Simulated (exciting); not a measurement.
# TlF: the Tl L₃ edge from the Bethe–Salpeter equation

Aim: the Tl L₃ absorption edge of TlF with the electron–hole interaction treated explicitly, and what each term of the kernel does.

Program: exciting sodium. Level of theory: X-ray absorption, core-level Bethe-Salpeter equation, exchange and statically screened direct term, Tamm-Dancoff, all-electron LAPW+lo LDA. Results are calculated unless marked as measured.

The database entry behind the starting cell is an old determination (1935), so it need not match the best structure at ambient conditions.

### Step 1. Set-up

Symmetry: Fmmm, No. 69, orthorhombic system. The conventional cell has a = 5.180 Å, b = 5.495 Å, c = 6.080 Å, α = 90.00°, β = 90.00°, γ = 90.00°. Nearest to Tl lie 2 F at 2.59 Å. Nearest to F lie 2 Tl at 2.59 Å. Farther neighbours and most contacts between anions are not listed.

Structure file:

```
Tl F
1.0
     0.00000    2.74750    3.04000
     2.59000    0.00000    3.04000
     2.59000    2.74750    0.00000
Tl F
1 1
Direct
  0.00000 0.00000 0.00000
  0.50000 0.50000 0.50000
```

Differences between curves are given as r.m.s. difference over r.m.s. height.

### Step 2. The self-consistent potential

The species files are the program's own, with muffin-tin radii set in the input.

The input, input.xml:

```
<input>
  <title>TlF</title>
  <structure speciespath="." autormt="false" epslat="1.0e-5">
    <crystal>
      <basevect>0.0000000000 5.1920225265 5.7447674178</basevect>
      <basevect>4.8943906619 0.0000000000 5.7447674178</basevect>
      <basevect>4.8943906619 5.1920225265 0.0000000000</basevect>
    </crystal>
    <species speciesfile="Tl.xml" rmt="2.300">
      <atom coord="0.0000000000 0.0000000000 0.0000000000"/>
    </species>
    <species speciesfile="F.xml" rmt="2.300">
      <atom coord="0.5000000000 0.5000000000 0.5000000000"/>
    </species>
  </structure>
  <groundstate do="fromscratch" xctype="LDA_PW" ngridk="4 4 4" rgkmax="7" gmaxvr="14" nempty="8" swidth="0.001" maxscl="100" epsengy="1e-5"/>
</input>
```

Started as:

```console
$ OMP_NUM_THREADS=1 mpirun -n 2 exciting
```

The program printed:

```text
EXCITING SODIUM started
********************************************************************************
* Ground-state run starting from atomic densities                              *
********************************************************************************
+ Starting initialization                                                      +
 Lattice vectors (cartesian) :
      0.0000000000      5.1920225265      5.7447674178
      4.8943906619      0.0000000000      5.7447674178
      4.8943906619      5.1920225265      0.0000000000
 Reciprocal lattice vectors (cartesian) :
     -0.6418761539      0.6050807056      0.5468615916
      0.6418761539     -0.6050807056      0.5468615916
      0.6418761539      0.6050807056     -0.5468615916
 Unit cell volume                           :     291.9696070317
 Brillouin zone volume                      :       0.8495754608
 Species :    1 (Tl)
     parameters loaded from                 :    Tl.xml
     name                                   :    thallium
     nuclear charge                         :     -81.00000000
     electronic charge                      :      81.00000000
     atomic mass                            :  372567.96410000
     muffin-tin radius                      :       2.30000000
     # of radial points in muffin-tin       :     600
     atomic positions (lattice) :
       1 :   0.00000000  0.00000000  0.00000000
 Species :    2 (F)
     parameters loaded from                 :    F.xml
     name                                   :    fluorine
     nuclear charge                         :      -9.00000000
     electronic charge                      :       9.00000000
     atomic mass                            :   34631.97043000
     muffin-tin radius                      :       2.30000000
     # of radial points in muffin-tin       :     250
     atomic positions (lattice) :
       1 :   0.50000000  0.50000000  0.50000000
 Total number of atoms per unit cell        :       2
 Spin treatment                             :    spin-unpolarised
 Number of Bravais lattice symmetries       :       8
 Number of crystal symmetries               :       8
 k-point grid                               :       4    4    4
 Total number of k-points                   :      18
 k-point set is reduced with crystal symmetries
 R^MT_min * |G+k|_max (rgkmax)              :       7.00000000
 Species with R^MT_min                      :       1 (Tl)
 Maximum |G+k| for APW functions            :       3.04347826
 Maximum |G| for potential and density      :      14.00000000
 G-vector grid sizes                        :      36    36    32
 Total number of G-vectors                  :   13479
 Maximum angular momentum used for
     APW functions                          :       8
     computing H and O matrix elements      :       8
     potential and density                  :       8
     inner part of muffin-tin               :       2
 Total nuclear charge                       :     -90.00000000
 Total electronic charge                    :      90.00000000
 Total core charge                          :      64.00000000
 Total valence charge                       :      26.00000000
 Number of empty states                     :       8
 Total number of valence states             :      22
 Maximum Hamiltonian size                   :     168
 Maximum number of plane-waves              :     146
 Total number of local-orbitals             :      22
 Exchange-correlation type                  :       3
     Perdew-Wang, Phys. Rev. B 45, 13244 (1992)
 Smearing scheme                            :    Gaussian
 Smearing width                             :       0.00100000
 Using multisecant Broyden potential mixing
+ Ending initialization                                                        +
********************************************************************************
* Groundstate module started                                                   *
********************************************************************************
 Output level for this task is set to normal
+ Self-consistent loop started                                                 +
 Density and potential initialised from atomic data
+ SCF iteration number :    1                                                  +
 Total energy                               :    -20367.48771115
 _______________________________________________________________
 Fermi energy                               :         0.08514065
 Kinetic energy                             :     23602.31281278
 Coulomb energy                             :    -43588.94866465
 Exchange energy                            :      -371.68310145
 Correlation energy                         :        -9.16875783
 DOS at Fermi energy (states/Ha/cell)       :         0.00000000
 Electron charges :
     core                                   :        64.00000000
     core leakage                           :         0.00072878
     valence                                :        26.00000000
     interstitial                           :         2.17331238
     charge in muffin-tin spheres :
                  atom     1    Tl          :        78.20174701
                  atom     2     F          :         9.62494061
     total charge in muffin-tins            :        87.82668762
     total charge                           :        90.00000000
 Estimated fundamental gap                  :         0.11395783
        valence-band maximum at    3      0.5000  0.0000  0.0000
     conduction-band minimum at    3      0.5000  0.0000  0.0000
[... further iterations ...]
| Convergence targets achieved. Performing final SCF iteration                 +
 Total energy                               :    -20376.92297284
 _______________________________________________________________
 Fermi energy                               :         0.08669563
 Kinetic energy                             :     23594.06722216
 Coulomb energy                             :    -43590.32707011
 Exchange energy                            :      -371.50358100
 Correlation energy                         :        -9.15954389
 DOS at Fermi energy (states/Ha/cell)       :         0.00000000
 Electron charges :
     core                                   :        64.00000000
     core leakage                           :         0.00071676
     valence                                :        26.00000000
     interstitial                           :         2.34893222
     charge in muffin-tin spheres :
                  atom     1    Tl          :        78.32374350
                  atom     2     F          :         9.32732429
     total charge in muffin-tins            :        87.65106778
     total charge                           :        90.00000000
 Estimated fundamental gap                  :         0.06596421
        valence-band maximum at    3      0.5000  0.0000  0.0000
     conduction-band minimum at    3      0.5000  0.0000  0.0000
+ Self-consistent loop stopped                                                 +
 STATE.OUT is written
********************************************************************************
* Groundstate module stopped                                                   *
********************************************************************************
 Total time spent (seconds)                 :        50.93
- CAUTION! Warnings have been written in file WARNING.OUT !                    -
| EXCITING SODIUM stopped                                                      =
```

Elapsed: 54 s, on 2 MPI ranks of Intel Xeon at 2.50GHz (Skylake/Cascade Lake), shared host.

The warnings file holds hints only, no warning.

The mesh shows a gap of 1.79 eV. Core levels (Dirac, from the valence top):

```tsv
atom	level	energy (eV)
Tl	3s1/2	-3621.2
Tl	3p1/2	-3347.3
Tl	3p3/2	-2888.6
Tl	3d3/2	-2435.8
Tl	3d5/2	-2337.8
Tl	4s1/2	-802.9
Tl	4p1/2	-685.0
Tl	4p3/2	-573.2
Tl	4d3/2	-380.6
Tl	4d5/2	-359.8
Tl	4f5/2	-110.8
Tl	4f7/2	-106.2
Tl	5s1/2	-124.9
```

### Step 3. A richer basis for the empty states

Each species file gets more local orbitals, built from u and its energy derivative at 0.15 Ha and u at 0.9 Ha.

input.xml is that of step 2.

The input, SPECIES.xml, added lines:

```
<lo l="L">  <!-- L = 0, 1, 2, and 3 from Cs on -->
  <wf matchingOrder="0" trialEnergy="0.1500" searchE="false"/>
  <wf matchingOrder="1" trialEnergy="0.1500" searchE="false"/>
  <wf matchingOrder="0" trialEnergy="0.9000" searchE="false"/>
</lo>
```

Started as:

```console
$ OMP_NUM_THREADS=1 mpirun -n 2 exciting
```

The program printed:

```text
EXCITING SODIUM started
********************************************************************************
* Ground-state run starting from atomic densities                              *
********************************************************************************
+ Starting initialization                                                      +
[... lattice and species ...]
 Spin treatment                             :    spin-unpolarised
 Number of Bravais lattice symmetries       :       8
[...]
+ Self-consistent loop stopped                                                 +
 STATE.OUT is written
********************************************************************************
* Groundstate module stopped                                                   *
********************************************************************************
 Total time spent (seconds)                 :        53.05
- CAUTION! Warnings have been written in file WARNING.OUT !                    -
| EXCITING SODIUM stopped                                                      =
[key lines of the parts left out:]
Total energy                               :    -20376.92345726
Fermi energy                               :         0.08706798
```

It took 56 s on 2 MPI ranks.

Against the first ground state the total energy moves by -7 meV an atom and the gap by -0.01 eV.

[end of part 1 of 3]

[Banner, clock and machine lines of the logs are left out without a mark of their own.]

[Logs are printed without paths, hosts, clocks, repeated set-up lines and the standing remarks that a program may print on its own settings, such as how far it seeks lower states.]

[Hosts, paths, dates, database ids (printed as entryN), source tags and the programs' standing remarks are cut or masked in the printed files.]
